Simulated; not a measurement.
# Debugging a many-body input for LiTaO3 (R3c)

What is wrong with this input for LiTaO3 (R3c)?

Program: an electronic-structure code. Level of theory: G0W0 on LDA, plane waves, PAW. Results are calculated unless marked as measured.

## 1. The starting structure

It takes space group R3c (No. 161, trigonal). The conventional cell has a = 5.154 Å, b = 5.154 Å, c = 13.783 Å, α = 90.00°, β = 90.00°, γ = 120.00°. Nearest to Li lie 6 O at 2.04 to 2.31 Å. Nearest to Ta lie 6 O at 1.91 to 2.07 Å. Nearest to O lie 2 Ta at 1.91 to 2.07 Å and 2 Li at 2.04 to 2.31 Å. Farther neighbours and most contacts between anions are not listed.

Structure file:

```cif
data_structure
_symmetry_space_group_name_H-M 'R3c:H'
_symmetry_Int_Tables_number 161
_cell_length_a 5.1540
_cell_length_b 5.1540
_cell_length_c 13.7830
_cell_angle_alpha 90.000
_cell_angle_beta 90.000
_cell_angle_gamma 120.000
_cell_volume 317.08
loop_
_atom_site_label
_atom_site_type_symbol
_atom_site_symmetry_multiplicity
_atom_site_Wyckoff_symbol
_atom_site_fract_x
_atom_site_fract_y
_atom_site_fract_z
_atom_site_occupancy
Li1 Li 6 a 0.66667 0.33333 0.05253 1
Ta1 Ta 6 a 0.66667 0.33333 0.33243 1
O1 O 18 b 0.01004 0.38280 0.26353 1
```

The cell and positions come from the Crystallography Open Database and are kept as given unless a step says otherwise. Spin-orbit coupling is left out unless a step names it. The default PAW set here is soft_2. Its files were made with PBE.

## 2. First try

File input.yaml:

```yaml
crystal:
  lattice:
    - [2.577, 1.4878316437, 4.5943333333]
    - [-2.577, 1.4878316437, 4.5943333333]
    - [0.0, -2.9756632874, 4.5943333333]
  atoms:
    - { symbol: Li, position: [0.2808, 0.2808, 0.2808] }
    - { symbol: Li, position: [0.7808, 0.7808, 0.7808] }
    - { symbol: Ta, position: [0.0009, 0.0009, 0.0009] }
    - { symbol: Ta, position: [0.5009, 0.5009, 0.5009] }
    - { symbol: O, position: [0.11927, 0.3637, 0.72643] }
    - { symbol: O, position: [0.72643, 0.11927, 0.3637] }
    - { symbol: O, position: [0.3637, 0.72643, 0.11927] }
    - { symbol: O, position: [0.22643, 0.8637, 0.61927] }
    - { symbol: O, position: [0.8637, 0.61927, 0.22643] }
    - { symbol: O, position: [0.61927, 0.22643, 0.8637] }
kpoints:
  mp_grid: { grid: [4, 4, 4] }
hamiltonian:
  xc: lda
scf:
  occupations: { method: fixed }
gw:
  n_empty_bands: 100000
  ecut_chi: 80
  qp_bands: [v3, c3]
  qp_kpoints: band_edges
  screening: { model: contour_deformation }
```

Run with:

```bash
dft run input.yaml --threads 3 --pin off --max-ram 92160MiB --backend cuda --events-out ev --progress --plain --runs-dir out --devices 1 --max-vram 13GiB  # rebuilt from the run's record
```

Numbers of over 12 decimals in the logs are rounded to 6 here.

What it wrote:

```text
Error: inconsistent input (gw.n_empty_bands, basis.ecutwfc): the count of 100034 bands up to the last of gw.n_empty_bands exceeds the smallest per-k basis n_pw = 2054 of the GW NSCF pass (the SCF k-mesh) (at k = [0.000000, 0.000000, -0.500000] in reciprocal lattice vectors) — raise basis.ecutwfc, or ask for fewer bands where the run can do with them
```

Run time: 0.16 s. Hardware: 3 threads of AMD EPYC 7R13 (Zen 3), shared host; peak memory 0.1 GiB.

**Diagnosis.**

The program refused the input before any cycle.

The program's message: “Error: inconsistent input (gw.n_empty_bands, basis.ecutwfc): the count of 100034 bands up to the last of gw.n_empty_bands exceeds the smallest per-k basis n_pw = 2054 of the GW NSCF pass (the SCF k-me …”

The fault: more bands than plane waves. A basis holds no more bands than it has plane waves.

## 3. A better input

G0W0 replaces the xc potential by the self-energy, built once from these orbitals. Only a window of levels is corrected, while the sums run over the empty bands that the input names.

input.yaml: that of step 2 with these lines changed.

```diff
@@ -23,4 +23,4 @@
 gw:
-  n_empty_bands: 100000
-  ecut_chi: 80
+  n_empty_bands: 579
+  ecut_chi: 180.0
   qp_bands: [v3, c3]
```

What it wrote:

```text
GPUs: using 1 of 1 available (devices: 1).
[...]
device memory: the entry about to start is reckoned to put 2.4 GiB on a device that reports 56.8 GiB free (of which the cap on the GPU budget leaves the run 13.0 GiB)
GPU FFT provider: cuFFT
GPU libraries: cuBLAS 13.8.2, cuFFT 12.4.0, cuSOLVER 12.3.4
Crystal: 10 atoms, lattice volume = 105.692 Å³
Basis set: ecut = 420 eV, 2079 PW (Γ)
Bands: 44, of which v1, the nominal top of the filled ones, is band 34 counted from 1 (33 counted from 0)
Symmetry: 6 space group operations
[...]
k-points: 13 of 64 (time reversal used)
[...]
GPU buffer pool allocated for 64000 grid points (all kernels)
GPU transforms: local potential and band sums: pruned to the plane-wave sphere, on 40×40×40
[...]
SCF iter   1: F=—  HF=-23112.874648 eV  |F-HF|=—  |Δ(HF+E_count)|=         —  Δρ=2.06e-2  dr2=4.28e-1  ethr=1.77e-3  ⟨swp⟩=5.0  Hψ=2098  notcnv=0  defer=94
[...]
0    32      6.9414   -25.9067     4.1350   -21.1475  0.7465     6.3113     6.3172  root
     0    33      7.2944   -25.9467     4.3523   -20.9754  0.7411     6.6695     6.6754  root
     0    34      7.2944   -25.9467     4.3523   -20.9754  0.7411     6.6695     6.6754  root
     0    35     11.0898   -13.6322    -4.8433   -19.5949  0.7952    12.2242    12.2092  root
     0    36     11.0898   -13.6322    -4.8433   -19.5949  0.7952    12.2242    12.2092  root
     0    37     11.4427   -13.9396    -4.7671   -19.8054  0.7894    12.5565    12.5413  root
     1    32      6.9575   -25.7371     4.3762   -20.7092  0.7406     6.2989     6.3058  root
     1    33      7.1213   -25.5795     4.3981   -20.5486  0.7379     6.4821     6.4886  root
[...]
12    34      7.0103   -25.6352     4.4100   -20.5837  0.7380     6.3621     6.3689  root
    12    35     12.4670   -13.8299    -5.1378   -20.1026  0.7777    13.6219    13.6018  root
    12    36     12.4670   -13.8299    -5.1378   -20.1026  0.7777    13.6219    13.6018  root
    12    37     12.7704   -15.0356    -5.1859   -21.4110  0.7665    13.9844    13.9598  root
[key lines of the parts left out:]
SCF converged after 7 iterations
Free energy (F): -23112.765762 eV
Fermi energy:    7.294415 eV
```

Run time: 72 s. Hardware: 1 × NVIDIA H100 80GB HBM3 (shared by 6 runs) with 3 threads; peak memory 2.1 GiB.

Reading the cycles: dr2 is the Hartree energy of the density residual (eV), the measure of convergence; HF is the Harris–Foulkes estimate of the energy, which meets the free energy F at convergence.

This step gave:

```yaml
bands_summed: 613
rpa_eps_infinity_on_this_mesh_eigenvalues: 4.911, 4.911, 5.009
plane_waves_in_the_screening_matrix: 563
q_points_in_the_mesh: 64
g0w0_gap_on_the_mesh: 5.534 eV
k_of_the_valence_top: 0, 0, 0
k_of_the_conduction_bottom: 0, 0, 0
starting_gap_on_the_mesh: 3.795 eV
z_at_the_valence_top: 0.7411
z_at_the_conduction_bottom: 0.7952
least_direct_g0w0_gap_on_the_computed_points: 5.534 eV
```

The gap on the mesh goes from 3.80 eV to 5.53 eV, a correction of +1.74 eV. Between the two edge states, bare exchange in place of the xc potential would open the gap by 10.93 eV, and correlation takes back 9.20 eV.

## 4. Outcome

- first try: refused after 0.16 s
- better run: G0W0 gap on the mesh 5.53 eV (4×4×4 mesh, 579 empty bands, screening to 180 eV)

The second run differs in: empty bands and screening cutoff (eV). Bands and cutoff are finite, so the gap is not at the basis limit. The miss can reach some tenths of an eV and take either sign; the mesh is an error of its own. The many-body steps are scalar-relativistic: spin-orbit coupling is not in them.

[Paths, hosts, dates, memory and timing lines, banners, echoed tables and standing remarks are left out of the program output.]

[Logs are printed without paths, hosts, clocks, repeated set-up lines and the standing remarks that a program may print on its own settings, such as how far it seeks lower states.]

[Runs of the session that timed out or met a known fault of the program may be left out.]

[Cells called generated may have been cut or substituted from an entry of the Crystallography Open Database or the Materials Project.]

[Hosts, paths, dates, database ids (printed as entryN), source tags and the programs' standing remarks are cut or masked in the printed files.]
